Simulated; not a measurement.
**Collinear magnetic orders of EuZn2Sb2**

Wanted: the moments of EuZn2Sb2 and the energy of each order that was tried.

Method: PBEsol with U = 6 eV on Eu f; plane-wave spin-polarised DFT, collinear, default PAW files, self-consistent single point.

**Measured values to reproduce.**

For EuZn2Sb2, trigonal (single crystal grown from Zn-Sb flux, 1.72 K), “Observation of paramagnetic spin-degeneracy lifting in EuZn2Sb2” (2024, arxiv:2407.14481) gives, by SQUID magnetisation: moment (saturated moment per Eu, field in ab plane above 3.4 T) 6.59 μB [field-polarised saturation moment converted from 70 emu/g, not the zero-field ordered …].

Report form: the programs' logs are mostly left out.

## Step 1: Set-up

The structure is trigonal, space group P-3m1 (No. 164). Conventional cell: a = 4.511 Å, b = 4.511 Å, c = 7.523 Å, α = 90.00°, β = 90.00°, γ = 120.00°. Nearest to Eu lie 6 Sb at 3.29 Å. Nearest to Zn lie 4 Sb at 2.70 to 2.79 Å. Sb has 4 Zn at 2.70 to 2.79 Å and 3 Eu at 3.29 Å nearest. Farther neighbours are not listed.

## Step 2: Order 1, typed as ferro +

A self-consistent run from these starting moments shows which magnetic state they lead to.

All moments start parallel, the simplest order.

Input file input.yaml:

```yaml
crystal:
  lattice:
    - [4.5108652591, 0.0, 0.0]
    - [-2.2554326296, 3.9065239075, 0.0]
    - [0.0, 0.0, 7.52254615]
  atoms:
    - { symbol: Eu, position: [0.0, 0.0, 0.0], spin: 7.0 }
    - { symbol: Zn, position: [0.66666667, 0.33333333, 0.36150299] }
    - { symbol: Zn, position: [0.33333333, 0.66666667, 0.63849701] }
    - { symbol: Sb, position: [0.66666667, 0.33333333, 0.73257433] }
    - { symbol: Sb, position: [0.33333333, 0.66666667, 0.26742567] }
magnetization:
  spin_polarized: true
kpoints:
  mp_grid: { grid: [10, 10, 6] }
hamiltonian:
  xc: pbesol
  hubbard: { sites: [{ species: Eu, l: f, u_eff: 6.0 }] }
scf:
  occupations: { method: fermi_dirac, width: 0.05 }
  lower_state_search: "off"
checkpoint:
  write: ground.run
  compress: false
  write_wavefunctions: false
  write_every: 100000
```

The run is started by

```
$ dft run input.yaml --threads 4 --pin off --max-ram 8192MiB --backend cpu --events-out ev --progress --plain --runs-dir out
```

It took 32 s on 4 threads of Arm Neoverse V2, shared host; peak memory 1.1 GiB; 1.8 min of CPU time.

Site moment by atom:

| atom | site moment (μB) |
| --- | --- |
| Eu1 | 6.93 |
| Zn2 | -0.01 |
| Zn3 | -0.01 |
| Sb4 | -0.02 |
| Sb5 | -0.02 |

The run ends ferromagnetic, with moments up to 6.93 μB.

## Step 3: Order 2, typed as antiferro q=(0,1/2,0) +−

Wavevectors q are in fractions of the reciprocal vectors of the first cell as typed.

Opposed moments come next; the k mesh has the same density, so that energies compare.

The cell is doubled to 10 atoms to hold this order.

input.yaml, the sections that differ from step 2:

```yaml
crystal:
  lattice:
    - [4.5108652591, 0.0, 0.0]
    - [-4.5108652592, 7.813047815, 0.0]
    - [0.0, 0.0, 7.52254615]
  atoms:
    - { symbol: Eu, position: [0.0, 0.0, 0.0], spin: 7.0 }
    - { symbol: Eu, position: [0.0, 0.5, 0.0], spin: -7.0 }
    - { symbol: Zn, position: [0.66666667, 0.166666665, 0.36150299] }
    - { symbol: Zn, position: [0.66666667, 0.666666665, 0.36150299] }
    - { symbol: Zn, position: [0.33333333, 0.333333335, 0.63849701] }
    - { symbol: Zn, position: [0.33333333, 0.833333335, 0.63849701] }
    - { symbol: Sb, position: [0.66666667, 0.166666665, 0.73257433] }
    - { symbol: Sb, position: [0.66666667, 0.666666665, 0.73257433] }
    - { symbol: Sb, position: [0.33333333, 0.333333335, 0.26742567] }
    - { symbol: Sb, position: [0.33333333, 0.833333335, 0.26742567] }
kpoints:
  mp_grid: { grid: [10, 5, 6] }
# magnetization, hamiltonian, scf, checkpoint: as in step 2
```

It took 68 s on 4 threads; peak memory 3.6 GiB; 4.5 min of CPU time.

Site moment by atom:

```
atom  site moment (μB)
 Eu1              6.94
 Eu2             -6.94
 Zn3              0.00
 Zn4              0.00
 Zn5              0.00
 Zn6              0.00
 Sb7              0.00
 Sb8              0.00
 Sb9              0.00
Sb10              0.00
```

The run ends antiferromagnetic, with moments up to 6.94 μB, 0.0878 meV an atom above the first run in free energy.

## Step 4: Energies of the orders

Lowest of the starts tried; no proof of the ground state. Ranking, by row:

```csv
typed order,final state,order kept,energy over the lowest (meV an atom),energy (meV a magnetic atom),largest moment (μB),net moment (μB a cell),atoms
ferro +,ferromagnetic,yes,0,0,6.931,6.996,5
"antiferro q=(0,1/2,0) +-",antiferromagnetic,yes,0.088,0.439,6.937,0,10
```

## Step 5: Results

| Item | Value |
| --- | --- |
| lowest state found | ferromagnetic (typed ferro +) |
| largest site moment in that state | 6.93 μB |
| net moment a cell in that state | 7 μB |
| next state | antiferromagnetic, 0.439 meV a magnetic atom higher |

Of the runs that finished, the ferromagnetic state from the start «ferro +» lies lowest, with moments up to 6.93 μB, 0.44 meV a magnetic atom below the next, an antiferromagnetic state. The two lowest states lie so close that the mesh, the functional or spin–orbit coupling could swap them. The moments on Eu change by no more than 1 % between the orders, so they keep their size. These are free energies at a smearing of 0.05 eV.

**Limits.** Only free energies at a smearing of 0.05 eV are compared; with states at the Fermi level the differences shift at zero width. Only the starts of this study were tried; further patterns, canted and longer-period orders are not in the ranking. Computed site moments are spin alone, and a bulk measurement is set against the net moment of the parallel state; measured ones hold the orbital part as well. The cell is a computed entry of a database, at its computed volume; whether it is the phase that this substance takes at low temperature was not checked, so the results belong to this structure alone. The program's own search for lower states was off in the run that this rests on. The 4f shell is half filled, so it carries no orbital moment to first order.

Calculation against experiment:

```
                                     quantity  measured  PBEsol with U = 6 eV on Eu f
moment (net of the parallel state, a Eu) (μB)      6.59                 7.00 (+6.2 %)
```

Measured values from arxiv:2407.14481 (2024).

**Verdict.** The moment is off by +6.2 %. No cell relaxation is part of this session.

[Logs and program files are shortened in this print: banners, set-up blocks, solver, clock and traceback lines can be left out without a mark of their own.]

[Logs are printed without paths, hosts, clocks, repeated set-up lines and the standing remarks that a program may print on its own settings, such as how far it seeks lower states.]

[Hosts, paths, dates, database ids (printed as entryN), source tags and the programs' standing remarks are cut or masked in the printed files.]

[Where a cell is said to come from a database of computed structures, the database is the Materials Project.]
